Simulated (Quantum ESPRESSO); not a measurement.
# Monolayer T-PtS2: surface electronic structure, part 4 of 5

Wanted: the bands by layer, the work function or ionisation potential, and valence spectra of monolayer T-PtS2.

Quantum ESPRESSO 7.5; DFT, PBEsol, plane waves, ultrasoft GBRV pseudopotentials, scalar-relativistic (the session's first sound run).

So far, gap on the k-mesh (eV): step 2 (self-consistent run) 1.77; step 5 (with spin–orbit coupling: self-consistent run) 1.74.

## Step 7: With spin–orbit coupling

Level of this step: DFT, PBEsol, plane waves, norm-conserving PseudoDojo pseudopotentials, with spin-orbit coupling (Quantum ESPRESSO).

The bands are solved at chosen points on the fixed potential.

Input file bands.in:

```
&control
  calculation = 'bands'
  prefix = 'pes'
  outdir = './tmp'
  pseudo_dir = './pp'
  verbosity = 'high'
/
&system
  ibrav = 0
  nat = 3
  ntyp = 2
  ecutwfc = 84.0
  ecutrho = 336.0
  occupations = 'smearing'
  nbnd = 46
  smearing = 'fd'
  degauss = 0.00147
  noncolin = .true.
  lspinorb = .true.
/
&electrons
  conv_thr = 1.8e-08
  mixing_beta = 0.3
  electron_maxstep = 120
  mixing_mode = 'local-TF'
  diago_full_acc = .true.
/
ATOMIC_SPECIES
S 32.0600 S.upf
Pt 195.0840 Pt.upf
CELL_PARAMETERS angstrom
 3.543200190 0.000000000 0.000000000
 -1.771600100 3.068499950 0.000000000
 0.000000000 0.000000000 17.287617430
ATOMIC_POSITIONS crystal
S 0.333333330 0.666666670 0.569856050
Pt 0.000000000 0.000000000 0.500000000
S 0.666666670 0.333333330 0.430143950
K_POINTS crystal
61
 0.33333333 0.33333333 0.00000000 1
 0.31666667 0.31666667 0.00000000 1
 0.30000000 0.30000000 0.00000000 1
 0.28333333 0.28333333 0.00000000 1
 0.26666667 0.26666667 0.00000000 1
 0.25000000 0.25000000 0.00000000 1
 ! [... 53 more points ...]
 0.34166667 0.31666667 0.00000000 1
 0.33333333 0.33333333 0.00000000 1
```

The run is started by

```console
> OMP_NUM_THREADS=1 mpirun -n 4 pw.x -nk 4 -in bands.in > bands.out
```

The log of the run:

```text
[banner, memory and clock lines left out]
Program PWSCF v.7.5 starts

          URL

     Atomic positions and unit cell read from directory:
     ./tmp/pes.save/

     Message from routine setup:
     using ibrav=0 with symmetry is DISCOURAGED, use correct ibrav instead

     G-vector sticks info

     bravais-lattice index     =            0
     lattice parameter (alat)  =       6.6957  a.u.
     unit-cell volume          =    1268.3922 (a.u.)^3
     number of atoms/cell      =            3
     number of atomic types    =            2
     number of electrons       =        30.00
     number of Kohn-Sham states=           46
     kinetic-energy cutoff     =      84.0000  Ry
     charge density cutoff     =     336.0000  Ry
     Exchange-correlation= PBESOL
                           (   1   4  10   8   0   0   0)
     Non magnetic calculation with spin-orbit

     celldm(1)=   6.695678  celldm(2)=   0.000000  celldm(3)=   0.000000
     celldm(4)=   0.000000  celldm(5)=   0.000000  celldm(6)=   0.000000

     crystal axes: (cart. coord. in units of alat)
               a(1) = (   1.000000   0.000000   0.000000 )
               a(2) = (  -0.500000   0.866025   0.000000 )
               a(3) = (   0.000000   0.000000   4.879097 )

     reciprocal axes: (cart. coord. in units 2 pi/alat)
               b(1) = (  1.000000  0.577351 -0.000000 )
               b(2) = (  0.000000  1.154701  0.000000 )
               b(3) = (  0.000000 -0.000000  0.204956 )

     PseudoPot. # 1 for S  read from file:
     ./pp/S.upf
     Pseudo is Norm-conserving + core correction, Zval =  6.0
     Generated using ONCVPSP code by D. R. Hamann
     Using radial grid of 1146 points, 10 beta functions with:
                l(1) =   0
                l(2) =   0
                l(3) =   1
                l(4) =   1
                l(5) =   1
                l(6) =   1
                l(7) =   2
                l(8) =   2
                l(9) =   2
               l(10) =   2

     PseudoPot. # 2 for Pt read from file:
     ./pp/Pt.upf
     Pseudo is Norm-conserving + core correction, Zval = 18.0
     Generated using ONCVPSP code by D. R. Hamann
     Using radial grid of 1358 points, 14 beta functions with:
                l(1) =   0
                l(2) =   0
                l(3) =   1
                l(4) =   1
                l(5) =   1
                l(6) =   1
                l(7) =   2
                l(8) =   2
                l(9) =   2
               l(10) =   2
               l(11) =   3
               l(12) =   3
               l(13) =   3
               l(14) =   3

     atomic species   valence    mass     pseudopotential
     S                 6.00    32.06000     S ( 1.00)
     Pt               18.00   195.08400     Pt( 1.00)

     12 Sym. Ops., with inversion, found

                                    s                        frac. trans.

      isym =  1     identity

 cryst.   s( 1) = (     1          0          0      )
                  (     0          1          0      )
                  (     0          0          1      )

 cart.    s( 1) = (  1.0000000  0.0000000  0.0000000 )
                  (  0.0000000  1.0000000  0.0000000 )
                  (  0.0000000  0.0000000  1.0000000 )

      isym =  2     180 deg rotation - cart. axis [1,0,0]

 cryst.   s( 2) = (     1          0          0      )
                  (    -1         -1          0      )
                  (     0          0         -1      )

 cart.    s( 2) = (  1.0000000  0.0000000  0.0000000 )
                  (  0.0000000 -1.0000000  0.0000000 )
                  (  0.0000000  0.0000000 -1.0000000 )

      isym =  3     120 deg rotation - cryst. axis [0,0,1]

 cryst.   s( 3) = (     0          1          0      )
                  (    -1         -1          0      )
                  (     0          0          1      )

 cart.    s( 3) = ( -0.5000000 -0.8660258  0.0000000 )
                  (  0.8660250 -0.5000000  0.0000000 )
                  (  0.0000000  0.0000000  1.0000000 )

      isym =  4     120 deg rotation - cryst. axis [0,0,-1]

 cryst.   s( 4) = (    -1         -1          0      )
                  (     1          0          0      )
                  (     0          0          1      )

 cart.    s( 4) = ( -0.5000000  0.8660258  0.0000000 )
                  ( -0.8660250 -0.5000000  0.0000000 )
                  (  0.0000000  0.0000000  1.0000000 )

      isym =  5     180 deg rotation - cryst. axis [0,1,0]

 cryst.   s( 5) = (    -1         -1          0      )
[...]
cart.    s( 5) = ( -0.5000000 -0.8660258  0.0000000 )
[...]
isym =  6     180 deg rotation - cryst. axis [1,1,0]

 cryst.   s( 6) = (     0          1          0      )
[...]
cart.    s( 6) = ( -0.5000000  0.8660258  0.0000000 )
[...]
isym =  7     inversion

 cryst.   s( 7) = (    -1          0          0      )
[...]
cart.    s( 7) = ( -1.0000000 -0.0000000  0.0000000 )
[...]
isym =  8     inv. 180 deg rotation - cart. axis [1,0,0]

 cryst.   s( 8) = (    -1          0          0      )
[...]
cart.    s( 8) = ( -1.0000000 -0.0000000  0.0000000 )
[...]
isym =  9     inv. 120 deg rotation - cryst. axis [0,0,1]

 cryst.   s( 9) = (     0         -1          0      )
[...]
cart.    s( 9) = (  0.5000000  0.8660258  0.0000000 )
[...]
isym = 10     inv. 120 deg rotation - cryst. axis [0,0,-1]

 cryst.   s(10) = (     1          1          0      )
[...]
cart.    s(10) = (  0.5000000 -0.8660258  0.0000000 )
[...]
isym = 11     inv. 180 deg rotation - cryst. axis [0,1,0]

 cryst.   s(11) = (     1          1          0      )
                  (     0         -1          0      )
                  (     0          0          1      )

 cart.    s(11) = (  0.5000000  0.8660258  0.0000000 )
                  (  0.8660250 -0.5000000  0.0000000 )
                  (  0.0000000  0.0000000  1.0000000 )

      isym = 12     inv. 180 deg rotation - cryst. axis [1,1,0]

 cryst.   s(12) = (     0         -1          0      )
                  (    -1          0          0      )
                  (     0          0          1      )

 cart.    s(12) = (  0.5000000 -0.8660258  0.0000000 )
                  ( -0.8660250 -0.5000000  0.0000000 )
                  (  0.0000000  0.0000000  1.0000000 )

   Cartesian axes

     site n.     atom                  positions (alat units)
         1        S      tau(   1) = (  -0.0000000   0.5773500   2.7803829  )
[...]
Starting wfcs are   36 randomized atomic wfcs +   10 random wfcs

     Band Structure Calculation
     Davidson diagonalization with overlap

     Computing kpt #:     1  of    16 on this pool

     Computing kpt #:     2  of    16 on this pool

     Computing kpt #:     3  of    16 on this pool

     Computing kpt #:     4  of    16 on this pool

     Computing kpt #:     5  of    16 on this pool

     Computing kpt #:     6  of    16 on this pool

     Computing kpt #:     7  of    16 on this pool

     Computing kpt #:     8  of    16 on this pool

     Computing kpt #:     9  of    16 on this pool

     Computing kpt #:    10  of    16 on this pool

     Computing kpt #:    11  of    16 on this pool

     Computing kpt #:    12  of    16 on this pool

     Computing kpt #:    13  of    16 on this pool

     Computing kpt #:    14  of    16 on this pool

     Computing kpt #:    15  of    16 on this pool

     Computing kpt #:    16  of    16 on this pool

     ethr =  6.00E-11,  avg # of iterations = 63.3

     End of band structure calculation

          k = 0.3333 0.5774 0.0000 ( 16464 PWs)   bands (ev):

  -100.0774-100.0774 -65.3684 -65.3684 -50.3963 -50.3963 -50.3013 -50.3013
   -13.8197 -13.8197 -13.7365 -13.7365  -7.1894  -7.1894  -7.1245  -7.1245
    -6.8740  -6.8740  -5.4020  -5.4020  -4.9116  -4.9116  -4.1980  -4.1980
    -3.9119  -3.9119  -2.3498  -2.3498  -2.1863  -2.1863   0.6303   0.6303
     0.7201   0.7201   5.4376   5.4376   7.3043   7.3043   7.5646   7.5646
     7.8201   7.8201   7.8518   7.8518   8.5614   8.5614

          k = 0.3167 0.5485 0.0000 ( 16476 PWs)   bands (ev):

  -100.0774-100.0774 -65.3684 -65.3684 -50.3962 -50.3962 -50.3013 -50.3013
   -13.8241 -13.8241 -13.7417 -13.7417  -7.2891  -7.2891  -7.0671  -7.0671
    -6.8083  -6.8083  -5.4083  -5.4083  -4.9340  -4.9340  -4.1803  -4.1803
    -3.8945  -3.8945  -2.4038  -2.4038  -2.1419  -2.1419   0.5807   0.5807
     0.7880   0.7880   5.4228   5.4228   7.1415   7.1415   7.5696   7.5696
     7.8434   7.8434   7.9444   7.9444   8.5369   8.5369

          k = 0.3000 0.5196 0.0000 ( 16454 PWs)   bands (ev):

  -100.0774-100.0774 -65.3684 -65.3684 -50.3959 -50.3959 -50.3012 -50.3012
   -13.8417 -13.8417 -13.7550 -13.7550  -7.3917  -7.3917  -7.0345  -7.0345
    -6.6718  -6.6718  -5.4302  -5.4302  -4.9964  -4.9964  -4.1306  -4.1306
    -3.8327  -3.8327  -2.5186  -2.5186  -2.0507  -2.0507   0.5164   0.5164
     0.8968   0.8968   5.3904   5.3904   6.8417   6.8417   7.6057   7.6057
     7.8347   7.8347   8.0299   8.0299   8.4560   8.4560

          k = 0.2833 0.4907 0.0000 ( 16476 PWs)   bands (ev):

  -100.0774-100.0774 -65.3683 -65.3683 -50.3954 -50.3954 -50.3011 -50.3011
   -13.8867 -13.8867 -13.7637 -13.7637  -7.4528  -7.4528  -7.0156  -7.0156
    -6.5299  -6.5299  -5.4700  -5.4700  -5.0801  -5.0801  -4.0597  -4.0597
    -3.7204  -3.7204  -2.6492  -2.6492  -1.9470  -1.9470   0.4645   0.4645
     1.0018   1.0018   5.3530   5.3530   6.5513   6.5513   7.5513   7.5513
     7.8297   7.8297   8.0133   8.0133   8.3290   8.3290

          k = 0.2667 0.4619 0.0000 ( 16482 PWs)   bands (ev):

  -100.0774-100.0774 -65.3682 -65.3682 -50.3947 -50.3947 -50.3009 -50.3009
[...]
7.7924   7.7924   8.0085   8.0085   8.2117   8.2117

          k = 0.2500 0.4330 0.0000 ( 16458 PWs)   bands (ev):

  -100.0774-100.0774 -65.3680 -65.3680 -50.3938 -50.3938 -50.3007 -50.3007
[...]
7.7162   7.7162   8.0084   8.0084   8.1145   8.1145

          k = 0.2333 0.4041 0.0000 ( 16458 PWs)   bands (ev):

  -100.0774-100.0774 -65.3678 -65.3678 -50.3926 -50.3926 -50.3004 -50.3004
[...]
7.6230   7.6230   7.8292   7.8292   7.8957   7.8957

          k = 0.2167 0.3753 0.0000 ( 16466 PWs)   bands (ev):

  -100.0775-100.0775 -65.3676 -65.3676 -50.3911 -50.3911 -50.3001 -50.3001
[...]
7.4264   7.4264   7.5700   7.5700   7.7793   7.7793

          k = 0.2000 0.3464 0.0000 ( 16484 PWs)   bands (ev):

  -100.0775-100.0775 -65.3674 -65.3674 -50.3895 -50.3895 -50.2998 -50.2998
[...]
7.1679   7.1679   7.2886   7.2886   7.8194   7.8194

          k = 0.1833 0.3175 0.0000 ( 16484 PWs)   bands (ev):

  -100.0775-100.0775 -65.3671 -65.3671 -50.3877 -50.3877 -50.2995 -50.2995
[...]
6.9179   6.9179   7.0155   7.0155   7.8287   7.8287

          k = 0.1667 0.2887 0.0000 ( 16474 PWs)   bands (ev):

  -100.0776-100.0776 -65.3668 -65.3668 -50.3858 -50.3858 -50.2992 -50.2992
[...]
6.6762   6.6762   6.7622   6.7622   7.5834   7.5834

          k = 0.1500 0.2598 0.0000 ( 16478 PWs)   bands (ev):

  -100.0776-100.0776 -65.3666 -65.3666 -50.3838 -50.3838 -50.2988 -50.2988
[...]
6.4314   6.4314   6.5296   6.5296   7.3784   7.3784

          k = 0.1333 0.2309 0.0000 ( 16486 PWs)   bands (ev):

  -100.0777-100.0777 -65.3663 -65.3663 -50.3819 -50.3819 -50.2985 -50.2985
[...]
6.1862   6.1862   6.3106   6.3106   7.2320   7.2320

          k = 0.1167 0.2021 0.0000 ( 16504 PWs)   bands (ev):

  -100.0777-100.0777 -65.3660 -65.3660 -50.3799 -50.3799 -50.2982 -50.2982
[...]
5.9470   5.9470   6.1298   6.1298   7.1312   7.1312

          k = 0.1000 0.1732 0.0000 ( 16497 PWs)   bands (ev):

  -100.0777-100.0777 -65.3657 -65.3657 -50.3781 -50.3781 -50.2979 -50.2979
[...]
5.7308   5.7308   6.0670   6.0670   7.0555   7.0555

          k = 0.0833 0.1443 0.0000 ( 16479 PWs)   bands (ev):

  -100.0778-100.0778 -65.3655 -65.3655 -50.3765 -50.3765 -50.2976 -50.2976
[...]
5.5498   5.5498   6.1346   6.1346   6.9840   6.9840

[...]
k = 0.3917 0.4763 0.0000 ( 16474 PWs)   bands (ev):

  -100.0774-100.0774 -65.3683 -65.3683 -50.3956 -50.3956 -50.3010 -50.3010
[...]
7.7837   7.7837   7.9841   7.9841   8.7198   8.7198

          k = 0.3833 0.4907 0.0000 ( 16472 PWs)   bands (ev):

  -100.0774-100.0774 -65.3683 -65.3683 -50.3958 -50.3958 -50.3011 -50.3011
[...]
7.7981   7.7981   8.1118   8.1118   8.6820   8.6820

          k = 0.3750 0.5052 0.0000 ( 16476 PWs)   bands (ev):

  -100.0774-100.0774 -65.3683 -65.3683 -50.3959 -50.3959 -50.3012 -50.3012
[...]
7.8111   7.8111   8.2263   8.2263   8.5668   8.5668

          k = 0.3667 0.5196 0.0000 ( 16474 PWs)   bands (ev):

  -100.0774-100.0774 -65.3684 -65.3684 -50.3960 -50.3960 -50.3012 -50.3012
[...]
7.8224   7.8224   8.2929   8.2929   8.4465   8.4465

          k = 0.3583 0.5340 0.0000 ( 16470 PWs)   bands (ev):

  -100.0774-100.0774 -65.3684 -65.3684 -50.3961 -50.3961 -50.3013 -50.3013
[...]
7.8319   7.8319   8.1926   8.1926   8.4628   8.4628

          k = 0.3500 0.5485 0.0000 ( 16470 PWs)   bands (ev):

  -100.0774-100.0774 -65.3684 -65.3684 -50.3962 -50.3962 -50.3013 -50.3013
[...]
7.8390   7.8390   8.0337   8.0337   8.5176   8.5176

          k = 0.3417 0.5629 0.0000 ( 16472 PWs)   bands (ev):

  -100.0774-100.0774 -65.3684 -65.3684 -50.3963 -50.3963 -50.3013 -50.3013
   -13.8209 -13.8209 -13.7375 -13.7375  -7.2326  -7.2326  -7.0958  -7.0958
    -6.8537  -6.8537  -5.4031  -5.4031  -4.9168  -4.9168  -4.1940  -4.1940
    -3.9086  -3.9086  -2.3621  -2.3621  -2.1768  -2.1768   0.6148   0.6148
     0.7411   0.7411   5.4325   5.4325   7.2757   7.2757   7.5244   7.5244
     7.8419   7.8419   7.8929   7.8929   8.5518   8.5518

          k = 0.3333 0.5774 0.0000 ( 16464 PWs)   bands (ev):

  -100.0774-100.0774 -65.3684 -65.3684 -50.3963 -50.3963 -50.3013 -50.3013
   -13.8197 -13.8197 -13.7365 -13.7365  -7.1894  -7.1894  -7.1245  -7.1245
    -6.8740  -6.8740  -5.4020  -5.4020  -4.9116  -4.9116  -4.1980  -4.1980
    -3.9119  -3.9119  -2.3498  -2.3498  -2.1863  -2.1863   0.6303   0.6303
     0.7201   0.7201   5.4376   5.4376   7.3043   7.3043   7.5646   7.5646
     7.8201   7.8201   7.8518   7.8518   8.5614   8.5614

     XML data file, pseudopotentials, collected wavefunctions

                                        0.00s GPU  (    1115 calls)
```

Elapsed: 6.2 min, on 4 MPI ranks of Intel Xeon Platinum 8488C (Sapphire Rapids), shared host.

Numbers from this step:

- gap on the path: 1.732 eV
- least direct gap on the path: 1.819 eV
- valence top on path: -3.00e-4 eV

Electronic bands along the path, in eV, zero at the valence-band maximum; v1 is the highest filled band, c1 the lowest empty one:

```csv
point,v4,v3,v2,v1,c1,c2,c3,c4
K,-0.89,-0.89,-0.73,-0.73,2.09,2.09,2.18,2.18
halfway,-0.60,-0.60,0.00,0.00,2.04,2.04,2.17,2.17
Γ,-0.52,-0.52,-0.29,-0.29,3.12,3.12,3.40,3.40
halfway,-0.39,-0.39,-0.12,-0.12,1.74,1.74,2.79,2.79
M,-1.58,-1.58,-1.49,-1.49,2.79,2.79,3.08,3.08
halfway,-1.22,-1.22,-0.82,-0.82,2.26,2.26,2.66,2.66
K,-0.89,-0.89,-0.73,-0.73,2.09,2.09,2.18,2.18
```

The path shows an indirect gap of 1.73 eV (valence top between K and Γ, conduction bottom between Γ and M). The least direct gap is 1.82 eV.

(Part 4 of 5 ends here.)

[Logs are printed without paths, hosts, clocks, repeated set-up lines and the standing remarks that a program may print on its own settings, such as how far it seeks lower states.]

[Hosts, paths, dates, database ids (printed as entryN), source tags and the programs' standing remarks are cut or masked in the printed files.]

[Maps of the electrostatic potential energy from the unnamed code leave out the sawtooth potential of an applied field or a dipole correction, so their vacuum need not be flat; work functions include it.]
